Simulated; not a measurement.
## A convergence test on RbCl (Fm-3m): wavefunction cutoff

How far can the wavefunction cutoff be lowered for the gap of RbCl (Fm-3m)?

Program: an electronic-structure code. Level of theory: DFT, PBE, plane waves, PAW; PAW set soft_1. Results are calculated unless marked as measured.

Report form: the programs' logs are mostly left out.

### 1. Set-up

Symmetry: Fm-3m, No. 225, cubic system. The conventional cell has a = 6.579 Å, b = 6.579 Å, c = 6.579 Å, α = 90.00°, β = 90.00°, γ = 90.00°. Nearest to Rb lie 6 Cl at 3.29 Å. Nearest to Cl lie 6 Rb at 3.29 Å. Farther neighbours and most contacts between anions are not listed.

The cell and positions come from the Crystallography Open Database and are kept as given unless a step says otherwise.

### 2. Wavefunction cutoff: 190 eV

File input.yaml:

```yaml
crystal:
  lattice:
    - [0.0, 3.2895, 3.2895]
    - [3.2895, 0.0, 3.2895]
    - [3.2895, 3.2895, 0.0]
  atoms:
    - { symbol: Rb, position: [0.0, 0.0, 0.0] }
    - { symbol: Cl, position: [0.5, 0.5, 0.5] }
kpoints:
  mp_grid: { grid: [6, 6, 6] }
  band_path:
    path:
      - [0.0, 0.0, 0.0]
      - [0.5, 0.0, 0.5]
      - [0.625, 0.25, 0.625]
      - [0.375, 0.375, 0.75]
      - [0.5, 0.5, 0.5]
      - [0.5, 0.25, 0.75]
    npoints: 1
hamiltonian:
  xc: pbe
  pseudopotentials: { kind: paw, paw: { folder: soft_1 } }
scf:
  occupations: { method: fermi_dirac, width: 0.02 }
  n_extra_bands: 4
  max_iter: 80
output:
  eigenvalues: true
basis:
  ecutwfc: 190.0
```

Started as:

```console
$ dft run input.yaml --threads 24 --pin off --max-ram 82944MiB --backend cuda --events-out ev --progress --plain --runs-dir out --devices 1 --max-vram 78GiB
```

Elapsed: 1.1 s, on 1 × NVIDIA GB200 (shared by 2 runs) with 24 threads of Arm Neoverse V2, shared host; peak memory 0.99 GiB.

Numbers from this step:

| Property | Result |
| --- | --- |
| gap | 4.983 eV |
| valence top at | Γ |
| conduction bottom at | Γ |
| least direct gap | 4.983 eV |

The gap is direct, at Γ.

### 3. Wavefunction cutoff: 290 eV

Edit input.yaml of step 2 so:

```diff
@@ -23,3 +23,3 @@
 scf:
-  occupations: { method: fermi_dirac, width: 0.02 }
+  occupations: { method: fixed }
   n_extra_bands: 4
@@ -29,2 +29,2 @@
 basis:
-  ecutwfc: 190.0
+  ecutwfc: 290.0
```

Elapsed: 1.7 s, on 1 × NVIDIA GB200 (shared by 2 runs) with 24 threads; peak memory 0.98 GiB.

Numbers from this step:

```yaml
gap: 5.005 eV
valence_top_at: Γ
conduction_bottom_at: Γ
least_direct_gap: 5.005 eV
```

The gap is 5.005 eV, +0.022 eV from the run before at this level.

### 4. Wavefunction cutoff: 420 eV (the default)

input.yaml, the sections that differ from step 3:

```yaml
kpoints:
  mp_grid: { grid: [6, 6, 6] }
  band_path:
    path:
      - [[0.0, 0.0, 0.0], [0.5, 0.0, 0.5], [0.625, 0.25, 0.625]]
      - [[0.375, 0.375, 0.75], [0.0, 0.0, 0.0], [0.5, 0.5, 0.5], [0.5, 0.25, 0.75], [0.5, 0.0, 0.5]]
    npoints: 10
scf:
  occupations: { method: fermi_dirac, width: 0.02 }
  n_extra_bands: 4
# crystal, hamiltonian, output: as in step 3
# basis: removed
```

Run time: 1.6 s. Hardware: 1 × NVIDIA GB200 (shared by 2 runs) with 24 threads; peak memory 0.98 GiB.

Numbers from this step:

* gap: 5.004 eV
* valence top at: Γ
* conduction bottom at: Γ
* least direct gap: 5.004 eV

The gap is 5.004 eV, −0.001 eV from the run before at this level.

### 5. Wavefunction cutoff: 630 eV

input.yaml, the sections that differ from step 4:

```yaml
kpoints:
  mp_grid: { grid: [6, 6, 6] }
  band_path:
    path:
      - [0.0, 0.0, 0.0]
      - [0.5, 0.0, 0.5]
      - [0.625, 0.25, 0.625]
      - [0.375, 0.375, 0.75]
      - [0.5, 0.5, 0.5]
      - [0.5, 0.25, 0.75]
    npoints: 1
scf:
  occupations: { method: fixed }
  n_extra_bands: 4
  max_iter: 80
basis:
  ecutwfc: 630.0
# crystal, hamiltonian, output: as in step 4
```

Wall time 2.4 s (1 × NVIDIA GB200 (shared by 2 runs) with 24 threads); peak memory 0.97 GiB; 1.7 s of CPU time.

This step gave:

| Property | Result |
| --- | --- |
| gap | 5.004 eV |
| valence top at | Γ |
| conduction bottom at | Γ |
| least direct gap | 5.004 eV |

The gap is 5.004 eV, as in the run before at this level.

### 6. The series

Differences are against the last row; a negative gap means that bands overlap, and a run with a band path holds that path's time. Times are wall times on 1 × NVIDIA GB200 (shared by 2 runs) with 24 threads of Arm Neoverse V2, shared host, good to a factor of about two.

```csv
wavefunction cutoff,gap (eV),direct gap (eV),gap error (eV),energy error (meV/atom),irreducible k,time
190 eV,4.983,4.983,−0.022,+154.5,16,1.1 s
290 eV,5.005,5.005,+0.001,+0.6,16,1.7 s
420 eV,5.004,5.004,+0.000,+0.1,16,1.6 s
630 eV,5.004,5.004,+0.000,+0.0,16,2.4 s
```

### 7. Results

* 190 eV: 4.983 eV
* 290 eV: 5.005 eV
* 420 eV: 5.004 eV
* 630 eV: 5.004 eV

What this shows: The gap holds to 0.02 eV from 290 eV on. At 190 eV the gap is off by −0.022 eV and the energy by +155 meV/atom.

[Paths, hosts, dates, memory and timing lines, banners, echoed tables and standing remarks are left out of the program output.]

[Logs are printed without paths, hosts, clocks, repeated set-up lines and the standing remarks that a program may print on its own settings, such as how far it seeks lower states.]

[Runs of the session that timed out or met a known fault of the program may be left out.]

[Cells called generated may have been cut or substituted from an entry of the Crystallography Open Database or the Materials Project.]

[Hosts, paths, dates, database ids (printed as entryN), source tags and the programs' standing remarks are cut or masked in the printed files.]
